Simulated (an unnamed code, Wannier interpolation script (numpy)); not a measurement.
# Strain and the Hall conductivities of VIr

How sensitive is the Hall response of VIr to the lattice?

Program: the unnamed code. Level of theory: PBE, plane waves, spinors with spin–orbit coupling; Wannier interpolation. Results are calculated unless marked as measured.

Report form: the programs' logs are mostly left out.

## Step 1: The starting structure

It takes space group P4/mmm (No. 123, tetragonal). Conventional cell: a = 2.770 Å, b = 2.770 Å, c = 3.651 Å, α = 90.00°, β = 90.00°, γ = 90.00°. Nearest to V lie 8 Ir at 2.68 Å and 4 V at 2.77 Å. Nearest to Ir lie 8 V at 2.68 Å and 4 Ir at 2.77 Å. Farther neighbours are not listed.

The cell is taken from the Crystallography Open Database. 

## Step 2: SCF on spinors, the unnamed code

Without spin–orbit coupling the spin Hall conductivity of a non-magnetic crystal vanishes, so the run uses two-component states. It also sets the energy scale for the windows of the Wannier step. A path through the zone is solved too, as a test for the model.

Contents of input.yaml:

```yaml
crystal:
  lattice:
    - [2.7697372619, 0.0, 0.0]
    - [0.0, 2.7697372619, 0.0]
    - [0.0, 0.0, 3.651]
  atoms:
    - { symbol: V, position: [0.5, 0.5, 0.5] }
    - { symbol: Ir, position: [0.0, 0.0, 0.0] }
kpoints:
  mp_grid: { grid: [8, 8, 6] }
  band_path:
    path:
      - [0.0, 0.0, 0.0]
      - [0.0, 0.5, 0.0]
      - [0.5, 0.5, 0.0]
      - [0.0, 0.0, 0.0]
      - [0.0, 0.0, 0.5]
      - [0.0, 0.5, 0.5]
    npoints: 15
scf:
  occupations: { method: fermi_dirac, width: 0.05 }
  n_extra_bands: 24
  max_iter: 120
hamiltonian:
  xc: pbe
magnetization:
  noncollinear: true
  spin_orbit: true
output:
  write_bands: true
  eigenvalues: true
checkpoint:
  write: ck
```

The run is started by

```sh
> dft run input.yaml --threads 4 --pin off --max-ram 9216MiB --backend cpu --events-out ev --progress --plain --runs-dir out
```

The job ended after 4.3 s (4 threads of AMD EPYC 9R14 (Zen 4), shared host; peak memory 0.61 GiB).

This step gave:

```yaml
fermi_energy: 20.90 eV
```

The run, held to time reversal, converged; its Fermi energy lies at 20.90 eV on this program's zero.

## Step 3: Wannier functions

The dense sums are done on a tight-binding model made from this coarse mesh. The frozen window covers the Fermi energy, where the model has to be best; the outer window reaches high to give the trial orbitals states to project on.

Trial orbitals: V 4s, V 4p, V 3d, Ir 6s, Ir 6p and Ir 5d (36 spinor functions). The windows are counted from the Fermi energy of the run before: outer to 42.8 eV above it, frozen to 3.0 eV.

input.yaml, the sections that differ from step 2:

```yaml
kpoints:
  mp_grid: { grid: [8, 8, 6] }
checkpoint:
  read: ck
output:
  wannier:
    kmesh: [5, 5, 4]
    projections:
      - { species: V, l: s, shell: 4 }
      - { species: V, l: p, shell: 4 }
      - { species: V, l: d, shell: 3 }
      - { species: Ir, l: s, shell: 6 }
      - { species: Ir, l: p, shell: 6 }
      - { species: Ir, l: d, shell: 5 }
    seedname: w
    disentanglement: { window: [11.78, 63.72], frozen_window: [11.78, 23.9] }
# crystal, scf, hamiltonian, magnetization: as in step 2
```

The job ended after 14 s (4 threads; peak memory 0.9 GiB).

The run wrote the overlaps, projections and energies for the next step.

## Step 4: Sums over the zone

Now the model is summed over the zone. Several meshes show the convergence; the finer ones use the symmetry of the state to skip equivalent points.

A script picks the subspace from the projections, lowers the spread by a short descent, and takes spin and orbital operators from the orthonormalised projections. Pairs of states closer than 0.02 eV are damped in the spin and orbital sums (the key broadening serves the optics alone). Meshes are rounded to multiples of the Wannier mesh, and the results are averaged over the point group, which imposes its zeros and equalities. The tops of the windows are set anew from the energies on the Wannier mesh. 

Contents of berry.in:

```
seed = w
model = projections
fermi_energy = 20.90215
temperature = 100
threads = 4
electrons = 14
meshes = 20 20 16  40 40 32  65 65 52
reduce_mesh = true
outer_window = 11.78 62.69
frozen_window = 11.78 23.90
subspace_iterations = 15
spread_steps = 150
start = atomic
broadening = 0.2
bands_file = bands.tsv
path = 0 0 0  0 0.5 0  0.5 0.5 0  0 0 0  0 0 0.5  0 0.5 0.5
check_window = 1.5
```

The run is started by

```sh
> python berry.py berry.in
```

It took 34 s on 4 threads; peak memory 0.44 GiB.

The model follows the run's bands within 1.5 eV of the Fermi energy to 17 meV r.m.s. and 103 meV at worst, inside the 50 and 400 meV that were set as limits.

On the meshes from coarse to fine the spin Hall component z:xy at 100 K reads 62, 50 and 50 (hbar/e) S/cm. The last step changes it by under 1 %.

T = 100 K, mesh [65, 65, 52]. Spin Hall conductivity against shift of the Fermi energy, zero at the neutral filling; values in (hbar/e) S/cm:

```csv
shift of the Fermi energy (eV),z:xy,x:yz,y:zx
-1.50,72.4,579,606
-1.40,7.9,554,584
-1.30,-66.5,518,534
-1.20,-69.7,546,567
-1.10,164,519,560
-1.00,346,428,497
-0.90,42.7,493,569
-0.80,-110,454,582
-0.65,-182,371,717
-0.55,-76.7,327,707
-0.45,15.1,300,559
-0.35,-0.8,321,509
-0.25,54.9,356,423
-0.15,97.4,334,359
-0.05,76.2,287,269
0.00,50.2,250,204
0.05,6.8,248,129
0.15,7.9,210,142
0.25,97.3,198,145
0.35,182,194,141
0.45,297,198,138
0.55,378,238,148
0.65,419,297,160
0.80,566,221,4
0.90,384,259,58.8
1.00,351,369,163
1.10,351,454,277
1.20,445,434,276
1.30,720,416,309
1.40,611,410,345
1.50,685,414,391
```

## Step 5: Self-consistent run, the unnamed code

The cell is changed (axial strain -0.040, counted from the unstrained cell), and the chain is run anew.

The cell differs from the one that the last finished run ended in (a 2.770 → 2.827 Å, b 2.770 → 2.827 Å, c 3.651 → 3.505 Å).

input.yaml, the sections that differ from step 3:

```yaml
crystal:
  lattice:
    - [2.82685126, 0.0, 0.0]
    - [0.0, 2.82685126, 0.0]
    - [0.0, 0.0, 3.50496]
  atoms:
    - { symbol: V, position: [0.5, 0.5, 0.5] }
    - { symbol: Ir, position: [0.0, 0.0, 0.0] }
kpoints:
  mp_grid: { grid: [7, 7, 6] }
  band_path:
    path:
      - [0.0, 0.0, 0.0]
      - [0.0, 0.5, 0.0]
      - [0.5, 0.5, 0.0]
      - [0.0, 0.0, 0.0]
      - [0.0, 0.0, 0.5]
      - [0.0, 0.5, 0.5]
    npoints: 15
output:
  write_bands: true
  eigenvalues: true
checkpoint:
  write: ck
# scf, hamiltonian, magnetization: as in step 3
```

The run is started by

```sh
> dft run input.yaml --threads 4 --pin off --max-ram 9216MiB --backend cpu --events-out ev --progress --plain --runs-dir out
```

Elapsed: 3.6 s, on 4 threads; peak memory 0.59 GiB; 13 s of CPU time.

Numbers from this step:

| Item | Value |
| --- | --- |
| Fermi energy | 21.02 eV |

The run, held to time reversal, converged; its Fermi energy lies at 21.02 eV on this program's zero.

## Step 6: Overlaps and projections

The Wannier step is made anew for this run.

Trial orbitals: V 4s, V 4p, V 3d, Ir 6s, Ir 6p and Ir 5d (36 spinor functions). The windows are counted from the Fermi energy of the run before: outer to 42.8 eV above it, frozen to 3.0 eV.

input.yaml, the sections that differ from step 5:

```yaml
kpoints:
  mp_grid: { grid: [7, 7, 6] }
checkpoint:
  read: ck
output:
  wannier:
    kmesh: [5, 5, 4]
    projections:
      - { species: V, l: s, shell: 4 }
      - { species: V, l: p, shell: 4 }
      - { species: V, l: d, shell: 3 }
      - { species: Ir, l: s, shell: 6 }
      - { species: Ir, l: p, shell: 6 }
      - { species: Ir, l: d, shell: 5 }
    seedname: w
    disentanglement: { window: [11.8, 63.84], frozen_window: [11.8, 24.02] }
# crystal, scf, hamiltonian, magnetization: as in step 5
```

The job ended after 13 s (4 threads; peak memory 0.9 GiB).

The run wrote the overlaps, projections and energies for the next step.

## Step 7: Berry-phase sums

The script again builds its own model from the overlaps and sums it.

Contents of berry.in:

```
seed = w
model = projections
fermi_energy = 21.01699
temperature = 100
threads = 4
electrons = 14
meshes = 20 20 16  40 40 32  65 65 52
reduce_mesh = true
outer_window = 11.8 63.45
frozen_window = 11.8 24.02
subspace_iterations = 15
spread_steps = 150
start = atomic
l_leaves_out = 2 5  # p shells of the metals
broadening = 0.2
bands_file = bands.tsv
path = 0 0 0  0 0.5 0  0.5 0.5 0  0 0 0  0 0 0.5  0 0.5 0.5
check_window = 1.5
```

The run is started by

```sh
> python berry.py berry.in
```

Elapsed: 34 s, on 4 threads; peak memory 0.46 GiB; 88 s of CPU time.

Counting electrons on the dense mesh moves the Fermi energy by +39 meV from the typed one; the mesh and smearing of the self-consistent run and the miss of the model all enter. All sums of the script use the moved value.

The model follows the run's bands within 1.5 eV of the Fermi energy to 16 meV r.m.s. and 106 meV at worst, inside the 50 and 400 meV that were set as limits.

On the meshes from coarse to fine the spin Hall component z:xy at 100 K reads 127, 161 and 175 (hbar/e) S/cm. The last step changes it by about 8 %.

## Step 8: Self-consistent run, the unnamed code

The cell is changed (volume strain -0.060, counted from the unstrained cell), and the chain is run anew.

The cell differs from the one that the last finished run ended in (a 2.827 → 2.713 Å, b 2.827 → 2.713 Å, c 3.505 → 3.576 Å).

input.yaml, the sections that differ from step 6:

```yaml
crystal:
  lattice:
    - [2.71319615, 0.0, 0.0]
    - [0.0, 2.71319615, 0.0]
    - [0.0, 0.0, 3.57646888]
  atoms:
    - { symbol: V, position: [0.5, 0.5, 0.5] }
    - { symbol: Ir, position: [0.0, 0.0, 0.0] }
kpoints:
  mp_grid: { grid: [8, 8, 6] }
  band_path:
    path:
      - [0.0, 0.0, 0.0]
      - [0.0, 0.5, 0.0]
      - [0.5, 0.5, 0.0]
      - [0.0, 0.0, 0.0]
      - [0.0, 0.0, 0.5]
      - [0.0, 0.5, 0.5]
    npoints: 15
output:
  write_bands: true
  eigenvalues: true
checkpoint:
  write: ck
# scf, hamiltonian, magnetization: as in step 6
```

The run is started by

```sh
> dft run input.yaml --threads 4 --pin off --max-ram 9216MiB --backend cpu --events-out ev --progress --plain --runs-dir out
```

Wall time 4 s (4 threads); peak memory 0.61 GiB.

Read from the output:

| Quantity | Value |
| --- | --- |
| Fermi energy | 22.50 eV |

The run, held to time reversal, converged; its Fermi energy lies at 22.50 eV on this program's zero.

## Step 9: Wannier functions

Trial orbitals: V 4s, V 4p, V 3d, Ir 6s, Ir 6p and Ir 5d (36 spinor functions). The windows are counted from the Fermi energy of the run before: outer to 44.6 eV above it, frozen to 3.0 eV.

input.yaml, the sections that differ from step 8:

```yaml
kpoints:
  mp_grid: { grid: [8, 8, 6] }
checkpoint:
  read: ck
output:
  wannier:
    kmesh: [5, 5, 4]
    projections:
      - { species: V, l: s, shell: 4 }
      - { species: V, l: p, shell: 4 }
      - { species: V, l: d, shell: 3 }
      - { species: Ir, l: s, shell: 6 }
      - { species: Ir, l: p, shell: 6 }
      - { species: Ir, l: d, shell: 5 }
    seedname: w
    disentanglement: { window: [12.98, 67.12], frozen_window: [12.98, 25.5] }
# crystal, scf, hamiltonian, magnetization: as in step 8
```

It took 13 s on 4 threads; peak memory 0.89 GiB; 39 s of CPU time.

The run wrote the overlaps, projections and energies for the next step.

## Step 10: Sums over the zone

Contents of berry.in:

```
seed = w
model = projections
fermi_energy = 22.49762
temperature = 100
threads = 4
electrons = 14
meshes = 20 20 16  45 45 36  65 65 52
reduce_mesh = true
outer_window = 12.98 65.91
frozen_window = 12.98 25.50
subspace_iterations = 15
spread_steps = 150
start = atomic
l_leaves_out = 2 5  # p shells of the metals
broadening = 0.2
bands_file = bands.tsv
path = 0 0 0  0 0.5 0  0.5 0.5 0  0 0 0  0 0 0.5  0 0.5 0.5
check_window = 1.5
```

The run is started by

```sh
> python berry.py berry.in
```

The job ended after 34 s (4 threads; peak memory 0.44 GiB; 88 s of CPU time).

Counting electrons on the dense mesh moves the Fermi energy by +23 meV from the typed one; the mesh and smearing of the self-consistent run and the miss of the model all enter. All sums of the script use the moved value.

The model follows the run's bands within 1.5 eV of the Fermi energy to 19 meV r.m.s. and 120 meV at worst, inside the 50 and 400 meV that were set as limits.

On the meshes from coarse to fine the spin Hall component z:xy at 100 K reads 52, 25 and 28 (hbar/e) S/cm. The value is small, and the last step changes it by about 3.

## Step 11: The runs together

```csv
run,spin Hall conductivity ((hbar/e) S/cm),"miss along the path near the Fermi energy, r.m.s. (eV)",core-minutes
unstrained,50,0.0166,3.5
axial strain -0.040,175,0.0157,3.3
volume strain -0.060,28,0.0187,3.4
```

The runs together, line z:xy. Table of spin Hall conductivity, z:xy by shift of the Fermi energy, zero at the neutral filling; values in (hbar/e) S/cm:

```csv
shift of the Fermi energy (eV),unstrained,axial strain -0.040,volume strain -0.060
-1.50,72.4,-40,-60.6
-1.35,-27.6,59.2,-160
-1.20,-69.7,144,136
-1.05,318,135,241
-0.95,246,-180,-86.3
-0.80,-110,-486,-256
-0.65,-182,-146,-168
-0.50,-59.6,63.3,-31.3
-0.35,-0.8,202,-11.9
-0.20,82.4,210,75.7
-0.05,76.2,185,56.4
0.00,50.2,175,28
0.05,6.8,48.6,-16.1
0.20,54.1,164,38
0.35,182,450,144
0.50,347,573,299
0.65,419,409,387
0.80,566,407,532
0.95,352,262,357
1.05,371,665,314
1.20,445,1177,316
1.35,714,1000,626
1.50,685,1332,608
```

The three components z:xy, x:yz and y:zx, in (ħ/e) S/cm:

```csv
run,z:xy,x:yz,y:zx
unstrained,50,250,204
axial strain -0.040,175,111,121
volume strain -0.060,28,279,213
```

## Step 12: What came out

- spin Hall conductivity z:xy, unstrained: 50 (hbar/e) S/cm, in doubt
- spin Hall conductivity z:xy, axial strain -0.040: 175 (hbar/e) S/cm
- spin Hall conductivity z:xy, volume strain -0.060: 28 (hbar/e) S/cm, in doubt

The component that moves most, x:yz, spans 111 to 279 (ħ/e) S/cm over the 3 runs whose values stand, and z:xy spans 28 to 175. Atoms moved with the cell and were not relaxed. In doubt for unstrained: the spin Hall value (on the coarsest mesh the averaging over the point group removed a part that isn't small against it). In doubt for volume strain -0.060: the spin Hall value (on the coarsest mesh the averaging over the point group removed a part that isn't small against it). The key l_leaves_out is set in some of the runs alone, so the orbital Hall values in their logs rest on different operators. Axial strain changes the main axis by the stated share at fixed volume. Only the intrinsic part is computed; wherever there are carriers, scattering adds side-jump and skew parts of either sign.

[Logs and program files are shortened in this print: banners, set-up blocks, solver, clock and traceback lines can be left out without a mark of their own.]

[Logs are printed without paths, hosts, clocks, repeated set-up lines and the standing remarks that a program may print on its own settings, such as how far it seeks lower states.]

[Hosts, paths, dates, database ids (printed as entryN), source tags and the programs' standing remarks are cut or masked in the printed files.]

[Where a cell is said to come from a database of computed structures, the database is the Materials Project.]

[Lattice constants of own cells that a recipe calls measured were typed without a cited source.]
